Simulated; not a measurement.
# TlFeCuSe2: parallel and opposed starts

Wanted: the moments of TlFeCuSe2 and the energy of each order that was tried.

Calculated with an electronic-structure code; PBEsol; plane-wave spin-polarised DFT, collinear, default PAW files, self-consistent single point.

Most raw output is cut from this account.

In doubt: couplings from runs with rigid moments are approximate, which bears on exchange couplings and what follows from them.

## 1. The structure

It takes space group I-4m2 (No. 119, tetragonal). Conventional cell: a = 3.905 Å, b = 3.905 Å, c = 13.829 Å, α = 90.00°, β = 90.00°, γ = 90.00°. Nearest to Tl lie 8 Se at 3.44 Å. Nearest to Fe lie 4 Se at 2.41 Å. Nearest to Cu lie 4 Se at 2.41 Å. Nearest to Se lie 2 Fe at 2.41 Å and 2 Cu at 2.41 Å and 4 Tl at 3.44 Å. Farther neighbours and most contacts between anions are not listed.

## 2. Run 1 (ferro ++)

The density is converged from the given moments; the state reached depends on that start.

All moments start parallel, the simplest order.

input.yaml

```yaml
crystal:
  lattice:
    - [-1.952703, 1.952703, 6.9147]
    - [1.952703, -1.952703, 6.9147]
    - [1.952703, 1.952703, -6.9147]
  atoms:
    - { symbol: Tl, position: [0.0, 0.0, 0.0] }
    - { symbol: Fe, position: [0.75, 0.25, 0.5], spin: 4.0 }
    - { symbol: Cu, position: [0.25, 0.75, 0.5], spin: 1.0 }
    - { symbol: Se, position: [0.648259, 0.648259, 0.0] }
    - { symbol: Se, position: [0.351741, 0.351741, 0.0] }
magnetization:
  spin_polarized: true
kpoints:
  mp_grid: { grid: [8, 8, 8] }
hamiltonian:
  xc: pbesol
scf:
  occupations: { method: fermi_dirac, width: 0.02 }
  lower_state_search: "off"
checkpoint:
  write: ground.run
  compress: false
  write_wavefunctions: false
  write_every: 100000
```

Run with:

```console
$ dft run input.yaml --threads 4 --pin off --max-ram 8192MiB --backend cpu --events-out ev --progress --plain --runs-dir out
```

The job ended after 28 s (4 threads of Arm Neoverse V2, shared host; peak memory 0.71 GiB).

Site moment by atom:

```csv
atom,site moment (μB)
Tl1,0.03
Fe2,2.73
Cu3,0.14
Se4,0.09
Se5,0.09
```

The run ends ferromagnetic, with moments up to 2.73 μB; some typed moments fell under 0.15 μB.

## 3. Start 2: ferri +−

Opposed moments come next; the k mesh has the same density, so that energies compare.

Edit input.yaml of step 2 so:

```diff
@@ -8,3 +8,3 @@
     - { symbol: Fe, position: [0.75, 0.25, 0.5], spin: 4.0 }
-    - { symbol: Cu, position: [0.25, 0.75, 0.5], spin: 1.0 }
+    - { symbol: Cu, position: [0.25, 0.75, 0.5], spin: -1.0 }
     - { symbol: Se, position: [0.648259, 0.648259, 0.0] }
```

It took 28 s on 4 threads; peak memory 0.71 GiB.

Site moment by atom:

```csv
atom,site moment (μB)
Tl1,0.03
Fe2,2.73
Cu3,0.14
Se4,0.09
Se5,0.09
```

The run ends ferromagnetic, with moments up to 2.73 μB; some typed moments fell under 0.15 μB.

## 4. Start 3: antiferro q=(0,0,1/2) +−+−

Wavevectors q are in fractions of the reciprocal vectors of the first cell as typed.

This order needs a doubled cell of 10 atoms.

input.yaml, the sections that differ from step 3:

```yaml
crystal:
  lattice:
    - [-1.952703, 1.952703, 6.9147]
    - [1.952703, -1.952703, 6.9147]
    - [3.905406, 3.905406, -13.8294]
  atoms:
    - { symbol: Tl, position: [0.0, 0.0, 0.0] }
    - { symbol: Tl, position: [0.0, 0.0, 0.5] }
    - { symbol: Fe, position: [0.75, 0.25, 0.25], spin: 4.0 }
    - { symbol: Fe, position: [0.75, 0.25, 0.75], spin: -4.0 }
    - { symbol: Cu, position: [0.25, 0.75, 0.25], spin: 1.0 }
    - { symbol: Cu, position: [0.25, 0.75, 0.75], spin: -1.0 }
    - { symbol: Se, position: [0.648259, 0.648259, 0.0] }
    - { symbol: Se, position: [0.648259, 0.648259, 0.5] }
    - { symbol: Se, position: [0.351741, 0.351741, 0.0] }
    - { symbol: Se, position: [0.351741, 0.351741, 0.5] }
kpoints:
  mp_grid: { grid: [8, 8, 4] }
# magnetization, hamiltonian, scf, checkpoint: as in step 3
```

The job ended after 53 s (4 threads; peak memory 1.6 GiB).

Site moment by atom:

```csv
atom,site moment (μB)
Tl1,0.00
Tl2,0.00
Fe3,2.64
Fe4,-2.64
Cu5,0.00
Cu6,0.00
Se7,0.00
Se8,0.00
Se9,0.00
Se10,0.00
```

The run ends antiferromagnetic, with moments up to 2.64 μB; some typed moments fell under 0.15 μB, 13.5 meV an atom below the first run in free energy.

## 5. Order 4, typed as antiferro q=(0,1/2,0) +−+−

This order needs a doubled cell of 10 atoms.

This run holds the same structure in another cell (b 7.446 → 14.891 Å, c 14.891 → 7.446 Å).

input.yaml, the sections that differ from step 4:

```yaml
crystal:
  lattice:
    - [-1.952703, 1.952703, 6.9147]
    - [3.905406, -3.905406, 13.8294]
    - [1.952703, 1.952703, -6.9147]
  atoms:
    - { symbol: Tl, position: [0.0, 0.0, 0.0] }
    - { symbol: Tl, position: [0.0, 0.5, 0.0] }
    - { symbol: Fe, position: [0.75, 0.125, 0.5], spin: 4.0 }
    - { symbol: Fe, position: [0.75, 0.625, 0.5], spin: -4.0 }
    - { symbol: Cu, position: [0.25, 0.375, 0.5], spin: 1.0 }
    - { symbol: Cu, position: [0.25, 0.875, 0.5], spin: -1.0 }
    - { symbol: Se, position: [0.648259, 0.3241295, 0.0] }
    - { symbol: Se, position: [0.648259, 0.8241295, 0.0] }
    - { symbol: Se, position: [0.351741, 0.1758705, 0.0] }
    - { symbol: Se, position: [0.351741, 0.6758705, 0.0] }
kpoints:
  mp_grid: { grid: [8, 4, 8] }
# magnetization, hamiltonian, scf, checkpoint: as in step 4
```

The job ended after 83 s (4 threads; peak memory 2 GiB; 5.5 min of CPU time).

The run ends antiferromagnetic, with moments up to 2.75 μB; some typed moments fell under 0.15 μB, 1.74 meV an atom above the first run in free energy.

## 6. Ranking

Lowest of the starts tried; no proof of the ground state; magnetic atoms are those with over 0.25 μB in the lowest state with moments; «order kept» is no where a typed moment turned over or fell under 0.15 μB. Ranking, by row:

```csv
typed order,final state,order kept,energy over the lowest (meV an atom),energy (meV a magnetic atom),largest moment (μB),net moment (μB a cell),atoms
"antiferro q=(0,0,1/2) +-+-",antiferromagnetic,no,0,0,2.64,0,10
ferro ++,ferromagnetic,no,13.48,67.38,2.733,3.444,5
ferri +-,ferromagnetic,no,13.48,67.38,2.733,3.444,5
"antiferro q=(0,1/2,0) +-+-",antiferromagnetic,no,15.22,76.08,2.747,0,10
```

## 7. Summary of results

| Quantity | Value |
| --- | --- |
| lowest state found | antiferromagnetic (typed antiferro q=(0,0,1/2) +−+−) |
| largest site moment in that state | 2.64 μB |
| net moment a cell in that state | 0 μB |
| next state | ferromagnetic, 67.4 meV a magnetic atom higher |

Of the runs that finished, the antiferromagnetic state from the start «antiferro q=(0,0,1/2) +−+−» lies lowest, with moments up to 2.64 μB, 67 meV a magnetic atom below the next, a ferromagnetic state. A coupling run on the lowest state with moments reads a negative rotation (-0.013 meV a cell at q = (0.10, 0.10, -0.20) of its cell, a point of a coarse mesh), so another order, collinear or not, may lie lower; for orders in the ranking the self-consistent energies outweigh this reading.

**Limits.** Only free energies at a smearing of 0.02 eV are compared; with states at the Fermi level the differences shift at zero width. Only 3 distinct end states were reached, which is no proof of the ground state: further patterns and wavevectors are not in the ranking. The cell is a computed entry of a database, at its computed volume; whether it is the phase that this substance takes at low temperature was not checked, so the results belong to this structure alone. The program's own search for lower states was off in the run that this rests on. This state has no gap, for one spin at least. Whether the real crystal is a metal was not checked: correlation or a distortion that this level or cell lacks can open a gap in such compounds.

[Logs and program files are shortened in this print: banners, set-up blocks, solver, clock and traceback lines can be left out without a mark of their own.]

[Logs are printed without paths, hosts, clocks, repeated set-up lines and the standing remarks that a program may print on its own settings, such as how far it seeks lower states.]

[Hosts, paths, dates, database ids (printed as entryN), source tags and the programs' standing remarks are cut or masked in the printed files.]

[Where a cell is said to come from a database of computed structures, the database is the Materials Project.]
